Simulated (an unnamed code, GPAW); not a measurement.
**Bands by layer and vacuum level of the (100) face of wurtzite AlN (16-atom slab)**

Aim: the bands that angle-resolved photoemission would see on the (100) face of wurtzite AlN (16-atom slab), and the vacuum level.

Main program and level: the unnamed code and GPAW 26.7.0; DFT, PBE, plane-wave PAW, default files, scalar-relativistic, in the first sound run; inputs show where later runs differ.

The database entry behind the starting cell differs from later determinations by our own check (inner coordinate u about 0.002 short), so it need not match the best structure at ambient conditions.

## (1) Set-up

The structure is hexagonal, space group P6_3mc (No. 186). The conventional cell has a = 3.113 Å, b = 3.113 Å, c = 4.981 Å, α = 90.00°, β = 90.00°, γ = 120.00°. Nearest to Al lie 4 N at 1.89 Å. Nearest to N lie 4 Al at 1.89 Å. Farther neighbours and most contacts between anions are not listed.

Structure file:

```cif
data_structure
_symmetry_space_group_name_H-M 'P6_3mc'
_symmetry_Int_Tables_number 186
_cell_length_a 3.1130
_cell_length_b 3.1130
_cell_length_c 4.9810
_cell_angle_alpha 90.000
_cell_angle_beta 90.000
_cell_angle_gamma 120.000
_cell_volume 41.80
loop_
_atom_site_label
_atom_site_type_symbol
_atom_site_symmetry_multiplicity
_atom_site_Wyckoff_symbol
_atom_site_fract_x
_atom_site_fract_y
_atom_site_fract_z
_atom_site_occupancy
Al1 Al 2 b 0.66667 0.33333 0.50000 1
N1 N 2 b 0.66667 0.33333 0.88000 1
```

## (2) The crystal that the slab is cut from

The crystal itself, as given and without relaxation, is the reference for what the surface changes.

input.yaml reads:

```yaml
crystal:
  lattice:
    - [3.113, 0.0, 0.0]
    - [-1.5565, 2.695937082, 0.0]
    - [0.0, 0.0, 4.981]
  atoms:
    - { symbol: Al, position: [0.6666666667, 0.3333333333, 0.5] }
    - { symbol: Al, position: [0.3333333333, 0.6666666667, 0.0] }
    - { symbol: "N", position: [0.6666666667, 0.3333333333, 0.88] }
    - { symbol: "N", position: [0.3333333333, 0.6666666667, 0.38] }
kpoints:
  mp_grid: { grid: [12, 12, 6] }
scf:
  occupations: { method: fermi_dirac, width: 0.02 }
  n_extra_bands: 12
hamiltonian:
  xc: pbe
  pseudopotentials: { kind: paw }
output:
  forces: true
  stress: true
  dos:
    projected: true
    de: 0.05
    e_range: [-30, 12]
    nscf_kmesh: { grid: [18, 18, 8] }
```

The run is started by

```
$ dft run input.yaml --threads 8 --pin off --max-ram 24576MiB --backend cpu --events-out ev --progress --plain --runs-dir out
```

Numbers of over 12 decimals in the logs are rounded to 6 here.

What it wrote:

```text
scf.n_extra_bands = 12 over 8 filled bands (N_el = 16.0): the run solves 20 bands
Engine: dft, aarch64-unknown-linux-gnu
Pseudopotentials: kind: paw
Pseudopotential: Al, paw, valence charge 3, recommended cutoff 420 eV (normal), Al.paw
Pseudopotential: N, paw, valence charge 5, recommended cutoff 420 eV (normal), N.paw
Functional definition: PBE
  parameter kappa = 0.804
  parameter beta = 0.066725
  exchange = pbe_x(kappa = kappa, mu = beta*pi^2/3)
  correlation = pbe_c(beta = beta)
Crystal: 4 atoms, lattice volume = 41.803 Å³
Basis set: ecut = 420 eV, 809 PW (Γ), exchange–correlation on 48×48×72 points (8 copies of the dense FFT grid, shifted against one another)
Bands: 20, of which v1, the nominal top of the filled ones, is band 8 counted from 1 (7 counted from 0)
Symmetry: 12 space group operations
Space group: P63mc (ITA 186), of the structure as read, at distance tolerance 3.5e-5 Å
k-points: 76 of 864 (time reversal used)
Non-local potential: Al, projectors of the file, l = 0: 2, l = 1: 2, l = 2: 1
Non-local potential: N, projectors of the file, l = 0: 2, l = 1: 2, l = 2: 1
PAW form: soft (Blöchl's): semilocal exchange-correlation on the pseudo side does not see the compensation charge
PAW one-centre angular grid: Al, 110 points (default); XC on 64 Gauss nodes
PAW one-centre angular grid: N, 110 points (default); XC on 64 Gauss nodes
Initial density: superposition of atomic densities (neutral atoms: chi_scale 0, normalization atom), corrected by the library's trained network
Initial wavefunctions: pseudopotential atomic-orbital guess
Functional: x = pbe(κ = 0.804, μ = 0.219515), c = pbe(β = 0.066725)
SCF iter   1: F=—  HF=-1848.497642 eV  |F-HF|=—  |Δ(HF+E_count)|=         —  Δρ=8.48e-4  dr2=1.56e-4  ethr=1.77e-3  ⟨swp⟩=6.0  Hψ=8285  notcnv=0  defer=7
preconditioner: auto → none  [insulator: Δε(μ)=4.209 eV  Ē_g=17.777 eV  σ=0.020 eV  W_gap=1.00  n_scr=2 (ndim 8)  ℏωp=23.0 eV  f_vac=0.000  D(μ)=0.00/eV (n_scr^D=0)  ε∞_Penn≈2.7]
SCF iter   2: F=—  HF=-1848.497888 eV  |F-HF|=—  |Δ(HF+E_count)|=   2.46e-4  Δρ=4.07e-4  dr2=2.61e-5  ethr=9.78e-7  ⟨swp⟩=2.1  Hψ=2777  notcnv=0  defer=181
SCF iter   3: F=—  HF=-1848.497747 eV  |F-HF|=—  |Δ(HF+E_count)|=   1.41e-4  Δρ=4.83e-5  dr2=4.54e-7  ethr=1.63e-7  ⟨swp⟩=2.1  Hψ=1625  notcnv=0  defer=181
iter 4 did not close the SCF: its close was put off for the readings that it lacked (scf_convergence_deferred on its scf_iter line)
SCF iter   4: F=-1848.497748 eV  HF=-1848.497748 eV  |F-HF|=5.76e-9  |Δ(HF+E_count)|=   9.99e-7  Δρ=7.14e-6  dr2=1.02e-8  ethr=2.84e-9  ⟨swp⟩=2.2  Hψ=1726  notcnv=0  defer=181
iter 5 did not close the SCF: its close was put off for the readings that it lacked (scf_convergence_deferred on its scf_iter line)
SCF iter   5: F=-1848.497748 eV  HF=-1848.497748 eV  |F-HF|=1.19e-10  |Δ(HF+E_count)|=   7.26e-9  Δρ=8.15e-7  dr2=2.06e-10  ethr=6.40e-11  ⟨swp⟩=2.7  Hψ=1815  notcnv=0  defer=181
SCF iter   6: F=-1848.497748 eV  HF=-1848.497748 eV  |F-HF|=2.50e-12  |Δ(HF+E_count)|=  6.41e-11  Δρ=1.19e-7  dr2=2.79e-12  ethr=1.29e-12  ⟨swp⟩=4.7  Hψ=6368  notcnv=0
SCF 1 converged in 6 iterations: F = -1848.497748 eV  dr2 = 2.79e-12
  greatest PAW one-centre occupation: 0.788 electrons in one spin orbital (limit 2), on the N atom at site 3 (counted from 0), in its partial waves of l = 0
NSCF: frozen V_eff on 185 k-points
SCF converged after 6 iterations
Free energy (F): -1848.497748 eV
Harris-Foulkes:  -1848.497748 eV  (|F-HF|=2.50e-12)
Internal energy: -1848.497748 eV  (E = F + TS)
E sigma→0 (E₀):  -1848.497748 eV
Fermi energy:    9.232554 eV
--- Per-component energies (eV) ---
  E_band       = 30.374896
  E_kinetic    = 318.954258
  E_local      = -448.269658  (includes V_loc(G=0)·N_el)
  E_nonlocal   = 110.843363
  E_hartree    = 155.685171
  E_xc         = -203.726253
  E_vxc        = -215.995679  (∫ρ·V_xc dr)
  E_paw        = -1190.321552  (= ΣΔE_a)
  E_vpaw       = -46.527945  (= ΣTr[D̂ρ^β])
  E_aug_tail   = 0.000194  (compensation charges beyond the density's cutoff)
  E_ewald      = -591.663270
  E_smearing   = -0.000000  (= −TS)
  E_closure    = -0.000000  (closes the sum)
  Σ components = -1848.497748   (vs F -1848.497748, Δ=0.00e0)
--- Forces (eV/Å), atoms counted from 1 ---
  atom   1  Al    -0.00000000     0.00000000    -0.12923857
  atom   2  Al     0.00000000    -0.00000000    -0.12923857
  atom   3  N     -0.00000000    -0.00000000     0.12921656
  atom   4  N     -0.00000000     0.00000000     0.12921656
  max |Σ_I F_I| component: 4.40e-5 eV/Å
--- Stress (GPa, compression-positive) ---
        3.192054       0.000000      -0.000000
        0.000000       3.192054       0.000000
       -0.000000       0.000000       4.777584
  P = ⅓ Tr σ = 3.7206 GPa (37.206 kbar)
--- Band table (eV; the first three rows and the last of 76) ---
  k-point 0: bands = [... 4 lower, 6.2905, 6.9399, 6.9399, 7.1195, 11.3323, 13.7884, 17.7301, 18.2932, ... 8 higher]
  k-point 1: bands = [... 4 lower, 6.3319, 6.5210, 6.8938, 6.8938, 11.8238, 13.8548, 17.5576, 18.2601, ... 8 higher]
  k-point 2: bands = [... 4 lower, 6.4457, 6.4457, 6.7702, 6.7702, 12.7746, 13.9124, 17.2871, 18.3045, ... 8 higher]
  k-point 75: bands = [... 4 lower, 3.3008, 3.3008, 6.3417, 6.3417, 14.5522, 14.5522, 14.9884, 14.9884, ... 8 higher]
```

Run time: 2.1 s. Hardware: 8 threads of Arm Neoverse V2, shared host; peak memory 0.41 GiB; 15 s of CPU time.

This step gave:

- free energy: -1848.4977 eV
- Fermi energy: 9.233 eV
- symmetry operations: 12
- pressure: 3.721 GPa
- gap on the k-mesh: 4.213 eV
- zero of energy: valence-band maximum
- share of occupied states in no projected shell: 0.0072 of the occupied states in the window

This run's widths, added to any smearing of the DOS itself: Gaussian 0.3 eV, Lorentzian 0.05 eV. Intensity against binding energy, zero at the valence-band maximum; values in % of the maximum within 13 eV:

| binding energy (eV) | 21.2 eV | 40.8 eV | 60 eV | 1486.7 eV | 5950 eV |
| --- | --- | --- | --- | --- | --- |
| -1 | 0.323 | 0.326 | 0.328 | 0.0490 | 0.0334 |
| 0 | 6.01 | 5.99 | 5.96 | 0.550 | 0.200 |
| 1 | 95.9 | 96.0 | 96.1 | 10.7 | 5.10 |
| 2 | 51.8 | 52.4 | 53.0 | 8.70 | 6.37 |
| 3 | 30.2 | 31.1 | 31.8 | 8.24 | 7.80 |
| 4 | 27.7 | 29.1 | 30.3 | 11.9 | 12.9 |
| 5 | 41.2 | 42.9 | 44.4 | 17.0 | 19.7 |
| 6 | 0.978 | 1.02 | 1.06 | 0.402 | 0.462 |
| 7 | 0.160 | 0.172 | 0.181 | 0.0806 | 0.0856 |
| 8 | 0.0853 | 0.0972 | 0.106 | 0.0644 | 0.0666 |
| 9 | 0.0551 | 0.0712 | 0.0831 | 0.0755 | 0.0772 |
| 10 | 0.0391 | 0.0665 | 0.0865 | 0.118 | 0.120 |
| 11 | 0.0294 | 0.0934 | 0.140 | 0.264 | 0.268 |
| 12 | - | 0.478 | 0.811 | 1.84 | 1.84 |
| 13 | - | 19.6 | 33.8 | 79.3 | 80.9 |
| 14 | - | 5.77 | 9.76 | 23.5 | 25.2 |
| 15 | - | 1.32 | 2.21 | 6.08 | 7.12 |
| 16 | - | 0.0492 | 0.0762 | 0.161 | 0.171 |

The spectra weight each projected shell by its atomic cross section (Dirac–Hartree–Slater) and angular factor, for unpolarised light with the analyser at 54.7° from the beam. Broadening, on top of any smearing of the DOS itself: a Gaussian of 0.3 eV and a Lorentzian of 0.05 eV plus 0 times the binding energy (full widths), Fermi edge at 77 K. Curves are cut 10 eV under the photon energy, above any shell that the free atom's threshold puts out of reach, or at the lower edge of the window: 11.2 eV at 21.2 eV, 16.6 eV at 40.8 eV, 16.6 eV at 60 eV, 16.6 eV at 1486.7 eV and 16.6 eV at 5950 eV. Dipole terms alone, which is rough above 3 keV; no background, satellites or final-state effects.

Share of each shell in the spectrum's area (%), by photon energy:

| shell | 21.2 eV | 40.8 eV | 60 eV | 1486.7 eV | 5950 eV |
| --- | --- | --- | --- | --- | --- |
| Al 3s | 0.4 | 1.2 | 1.7 | 16.4 | 26.6 |
| Al 3p | 0.4 | 2.0 | 3.1 | 4.5 | 2.0 |
| N 2s | 0.0 | 10.2 | 16.4 | 68.2 | 68.7 |
| N 2p | 99.2 | 86.6 | 78.8 | 10.8 | 2.7 |

At this lattice the functional leaves a pressure of 3.7 GPa, which widens the bands against the functional's own equilibrium.

## (3) Relaxing the atoms

System of this step: AlN. The cell holds 16 atoms: 8 Al and 8 N. Cell: a = 3.113 Å, b = 4.981 Å, c = 21.986 Å, α = 90.0°, β = 90.0°, γ = 90.0°. It derives from AlN. How the cell was made: stoichiometric; both faces alike. Regions: L1, 2 atoms (1 N and 1 Al); L2, 2 atoms (1 N and 1 Al); L3, 2 atoms (1 Al and 1 N); mid, 4 atoms (2 Al and 2 N); rest, 6 atoms (3 Al and 3 N). Vacuum lies along c.

The cut or typed positions aren't at rest, and spectra shift with geometry, so the relaxation comes first. 8 atoms are held to stand for the bulk.

input.yaml reads:

```yaml
crystal:
  lattice:
    - [3.113, 0.0, 0.0]
    - [0.0, 4.981, 0.0]
    - [0.0, 0.0, 21.98645694]
  atoms:
    - { symbol: Al, position: [1.0, 0.5, 0.704363463] }
    - { symbol: "N", position: [1.0, 0.12, 0.704363463] }
    - { symbol: Al, position: [0.5, 0.0, 0.66349077] }
    - { symbol: "N", position: [0.5, 0.62, 0.66349077] }
    - { symbol: "N", position: [0.5, 0.12, 0.581745385] }
    - { symbol: Al, position: [0.5, 0.5, 0.581745385] }
    - { symbol: Al, position: [1.0, 0.0, 0.540872693] }
    - { symbol: "N", position: [1.0, 0.62, 0.540872693] }
    - { symbol: Al, position: [1.0, 0.5, 0.459127307] }
    - { symbol: "N", position: [1.0, 0.12, 0.459127307] }
    - { symbol: Al, position: [0.5, 0.0, 0.418254615] }
    - { symbol: "N", position: [0.5, 0.62, 0.418254615] }
    - { symbol: Al, position: [0.5, 0.5, 0.33650923] }
    - { symbol: "N", position: [0.5, 0.12, 0.33650923] }
    - { symbol: "N", position: [1.0, 0.62, 0.295636537] }
    - { symbol: Al, position: [1.0, 0.0, 0.295636537] }
kpoints:
  mp_grid: { grid: [8, 4, 1] }
scf:
  occupations: { method: fermi_dirac, width: 0.02 }
  n_extra_bands: 13
hamiltonian:
  xc: pbe
  pseudopotentials: { kind: paw }
output:
  forces: true
  write_potential: true
  volumetric_format: []
relax:
  f_tol: 0.03
  max_steps: 45
  constraints: [{ sites: [4, 5, 6, 7, 8, 9, 10, 11] }]
```

What it wrote:

```text
[...]
Crystal: 16 atoms, lattice volume = 340.919 Å³
Basis set: ecut = 420 eV, 6683 PW (Γ), exchange–correlation on 48×72×300 points (8 copies of the dense FFT grid, shifted against one another)
Bands: 45, of which v1, the nominal top of the filled ones, is band 32 counted from 1 (31 counted from 0)
Symmetry: 4 space group operations
[...]
k-points: 15 of 32 (time reversal used)
[...]
SCF iter   1: F=—  HF=-7388.881242 eV  |F-HF|=—  |Δ(HF+E_count)|=         —  Δρ=1.86e-3  dr2=1.09e-2  ethr=1.77e-3  ⟨swp⟩=12.9  Hψ=4573  notcnv=0  defer=28
[...]
SCF iter   6: F=-7388.882898 eV  HF=-7388.882897 eV  |F-HF|=5.55e-7  |Δ(HF+E_count)|=   1.11e-5  Δρ=1.31e-5  dr2=6.89e-7  ethr=1.66e-8  ⟨swp⟩=11.5  Hψ=5478  notcnv=0
SCF 1 converged in 6 iterations: F = -7388.882898 eV  dr2 = 6.89e-7
[...]
relax step   1: F+E_penalty+E_count = -7388.88289761 eV  Δ(F+E_penalty+E_count) = +0.000e0 eV  max|allowed force component| = 1.786e0 eV/Å  Δτ_max = 0.0000 Å  (6 SCF iters, dr2 threshold 2.25e-5 eV, accepted)
[...]
iter 1 solved again at ethr=2.55e-4 eV; its pass at ethr=3.10e-3 eV (dr2=1.63e-1 eV) is discarded
[...]
SCF iter   6: F=-7389.511924 eV  HF=-7389.511921 eV  |F-HF|=3.53e-6  |Δ(HF+E_count)|=   2.45e-5  Δρ=4.96e-5  dr2=7.84e-6  ethr=1.56e-7  ⟨swp⟩=10.6  Hψ=6120  notcnv=0
SCF 2 converged in 6 iterations: F = -7389.511924 eV  dr2 = 7.84e-6
[...]
relax step   2: F+E_penalty+E_count = -7389.51192418 eV  Δ(F+E_penalty+E_count) = -6.290e-1 eV  max|allowed force component| = 1.041e0 eV/Å  Δτ_max = 0.1448 Å  (6 SCF iters, dr2 threshold 1.00e-4 eV, accepted)
SCF iter   1: F=—  HF=-7389.847773 eV  |F-HF|=—  |Δ(HF+E_count)|=         —  Δρ=8.73e-3  dr2=3.37e-1  ethr=1.30e-3  ⟨swp⟩=4.0  Hψ=1910  notcnv=0  defer=85
[...]
SCF iter   6: F=-7389.743628 eV  HF=-7389.743630 eV  |F-HF|=2.54e-6  |Δ(HF+E_count)|=   1.24e-5  Δρ=5.47e-5  dr2=1.01e-5  ethr=1.06e-7  ⟨swp⟩=10.8  Hψ=6123  notcnv=0
SCF 3 converged in 6 iterations: F = -7389.743628 eV  dr2 = 1.01e-5
[...]
relax step   3: F+E_penalty+E_count = -7389.74362767 eV  Δ(F+E_penalty+E_count) = -2.317e-1 eV  max|allowed force component| = 7.398e-1 eV/Å  Δτ_max = 0.0946 Å  (6 SCF iters, dr2 threshold 6.77e-5 eV, accepted)
[...]
relax step   4: F+E_penalty+E_count = -7389.77513722 eV  Δ(F+E_penalty+E_count) = -3.151e-2 eV  max|allowed force component| = 6.218e-2 eV/Å  Δτ_max = 0.0323 Å  (5 SCF iters, dr2 threshold 1.00e-4 eV, accepted)
[...]
relax step   5: F+E_penalty+E_count = -7389.77514656 eV  Δ(F+E_penalty+E_count) = -9.335e-6 eV  max|allowed force component| = 6.349e-2 eV/Å  Δτ_max = 0.0000 Å  (5 SCF iters, accepted)
SCF iter   1: F=—  HF=-7389.776930 eV  |F-HF|=—  |Δ(HF+E_count)|=         —  Δρ=5.03e-4  dr2=1.37e-3  ethr=3.38e-5  ⟨swp⟩=2.9  Hψ=1455  notcnv=0  defer=104
[...]
SCF iter   6: F=-7389.775932 eV  HF=-7389.775932 eV  |F-HF|=5.14e-9  |Δ(HF+E_count)|=   1.00e-7  Δρ=3.79e-6  dr2=5.07e-8  ethr=1.56e-10  ⟨swp⟩=10.0  Hψ=4769  notcnv=0
SCF 6 converged in 6 iterations: F = -7389.775932 eV  dr2 = 5.07e-8
relax step   6: F+E_penalty+E_count = -7389.77593204 eV  Δ(F+E_penalty+E_count) = -7.855e-4 eV  max|allowed force component| = 2.319e-2 eV/Å  Δτ_max = 0.0067 Å  (6 SCF iters, accepted)
NSCF: frozen V_eff on 15 k-points
the band table was solved once a step of the walk had ended and its energy, with any forces and stress, was formed, with the checks that follow a solve (4977 applications of the Hamiltonian). They found nothing against the state; the energy, forces and stress were not computed again (output.eigenvalues in the input reference)
WARN: The output density's exchange-correlation potential varies sharply where the density is thin. Do not read a vacuum level from v_tot or v_xc, or from such a field of the output density. On a cell that repeats whose density bears no net charge and no dipole along the vacuum's axis use v_es (v_loc + v_h of the components); under efield.dipole_correction with no amplitude use v_es + v_field, which holds any externa [...]
SCF converged after 6 iterations
Free energy (F): -7389.775932 eV
[...]
Internal energy: -7389.775932 eV  (E = F + TS)
E sigma→0 (E₀):  -7389.775932 eV
Fermi energy:    2.116551 eV
[...]
--- Forces (eV/Å), atoms counted from 1 ---
  atom   1  Al     0.00000000     0.00054212    -0.00958930
  atom   2  N     -0.00000000    -0.00196710     0.00944021
  atom   3  Al     0.00000000     0.00175447    -0.02318660
  atom   4  N      0.00000000     0.00447992     0.01575380
  atom   5  N     -0.00000000    -0.14207462     0.11335054
  atom   6  Al     0.00000000    -0.02147196    -0.39659272
  atom   7  Al     0.00000000     0.27708169     0.37735500
  atom   8  N      0.00000000    -0.11835050     0.39460903
  atom   9  Al     0.00000000     0.27708169    -0.37735500
  atom  10  N      0.00000000    -0.11835050    -0.39460903
  atom  11  Al     0.00000000    -0.02147196     0.39659272
  atom  12  N     -0.00000000    -0.14207462    -0.11335054
  atom  13  Al     0.00000000     0.00175447     0.02318660
  atom  14  N      0.00000000     0.00447992    -0.01575380
  atom  15  N     -0.00000000    -0.00196710    -0.00944021
  atom  16  Al     0.00000000     0.00054212     0.00958930
  max |Σ_I F_I| component: 1.20e-5 eV/Å
--- Band table (eV; the first three rows and the last of 15) ---
  k-point 0: bands = [... 28 lower, 0.4844, 0.5723, 0.6050, 0.7216, 3.4000, 3.7157, 5.7035, 6.1466, ... 9 higher]
  k-point 1: bands = [... 28 lower, 0.3974, 0.4800, 0.5104, 0.6482, 3.8881, 3.9965, 5.6759, 5.9588, ... 9 higher]
  k-point 2: bands = [... 28 lower, 0.3405, 0.3405, 0.5918, 0.5918, 4.1086, 4.1086, 5.9673, 5.9673, ... 9 higher]
  k-point 14: bands = [... 28 lower, -0.3383, -0.3383, 0.7786, 0.7786, 4.7368, 4.7368, 6.1468, 6.1468, ... 9 higher]
--- Relaxed structure (6 steps of the walk, 6 accepted, 0 SCFs on fresh bases) ---
  F+E_penalty+E_count = -7389.77593204 eV   max|allowed force component| = 2.319e-2 eV/Å
  atoms:
    - { symbol: Al, position: [1.0, 0.477707, 0.695071] }
    - { symbol: N, position: [1.0, 0.124555, 0.704282] }
    - { symbol: Al, position: [0.5, 0.010145, 0.668046] }
    - { symbol: N, position: [0.5, 0.627085, 0.665500] }
    - { symbol: N, position: [0.5, 0.120000, 0.581745385] }
    - { symbol: Al, position: [0.5, 0.5, 0.581745385] }
    - { symbol: Al, position: [1.0, 0.0, 0.540872693] }
    - { symbol: N, position: [1.0, 0.62, 0.540872693] }
    - { symbol: Al, position: [1.0, 0.5, 0.459127307] }
    - { symbol: N, position: [1.0, 0.120000, 0.459127307] }
    - { symbol: Al, position: [0.5, 0.0, 0.418254615] }
    - { symbol: N, position: [0.5, 0.62, 0.418254615] }
    - { symbol: Al, position: [0.5, 0.510145, 0.331954] }
    - { symbol: N, position: [0.5, 0.127085, 0.334500] }
    - { symbol: N, position: [1.0, 0.624555, 0.295718] }
    - { symbol: Al, position: [1.0, -0.022293, 0.304929] }
```

Run time: 15 s. Hardware: 8 threads; peak memory 0.92 GiB.

Relaxation path:

| step | energy less that of the first step (eV) | largest force component (eV/Å) |
| --- | --- | --- |
| 1 | 0.0000 | 1.7857 |
| 2 | -0.6290 | 1.0410 |
| 3 | -0.8607 | 0.7398 |
| 4 | -0.8922 | 0.0622 |
| 5 | -0.8922 | 0.0635 |
| 6 | -0.8930 | 0.0232 |

The run keeps the 4 symmetry operations that it works with, so distortions that break them were not tested.

The atoms that moved most (Å):

| atom | dx | dy | dz | length |
| --- | --- | --- | --- | --- |
| Al1 | 0.000 | -0.111 | -0.204 | 0.233 |
| Al16 | 0.000 | -0.111 | 0.204 | 0.233 |
| Al13 | 0.000 | 0.051 | -0.100 | 0.112 |
| Al3 | 0.000 | 0.051 | 0.100 | 0.112 |
| N4 | 0.000 | 0.035 | 0.044 | 0.057 |
| N14 | 0.000 | 0.035 | -0.044 | 0.057 |
| N2 | 0.000 | 0.023 | -0.002 | 0.023 |
| N15 | 0.000 | 0.023 | 0.002 | 0.023 |

A gap read on the k-mesh alone can miss the band edges.

This step gave:

```yaml
free_energy: -7389.7759 eV
fermi_energy: 2.117 eV
symmetry_operations: 4
gap_on_the_k_mesh: 2.611 eV
ionisation_potential_upper_face: 5.593 eV
upper_vacuum_level_less_the_lowest_empty_level_kohn_sham_affinity: 2.983 eV
ionisation_potential_lower_face: 5.593 eV
```

The relaxation ends 56 meV an atom lower, with a largest force component of 0.023 eV/Å on the free atoms.

[end of part 1 of 4]

[Logs are printed without paths, hosts, clocks, repeated set-up lines and the standing remarks that a program may print on its own settings, such as how far it seeks lower states.]

[Hosts, paths, dates, database ids (printed as entryN), source tags and the programs' standing remarks are cut or masked in the printed files.]

[Maps of the electrostatic potential energy from the unnamed code leave out the sawtooth potential of an applied field or a dipole correction, so their vacuum need not be flat; work functions include it.]
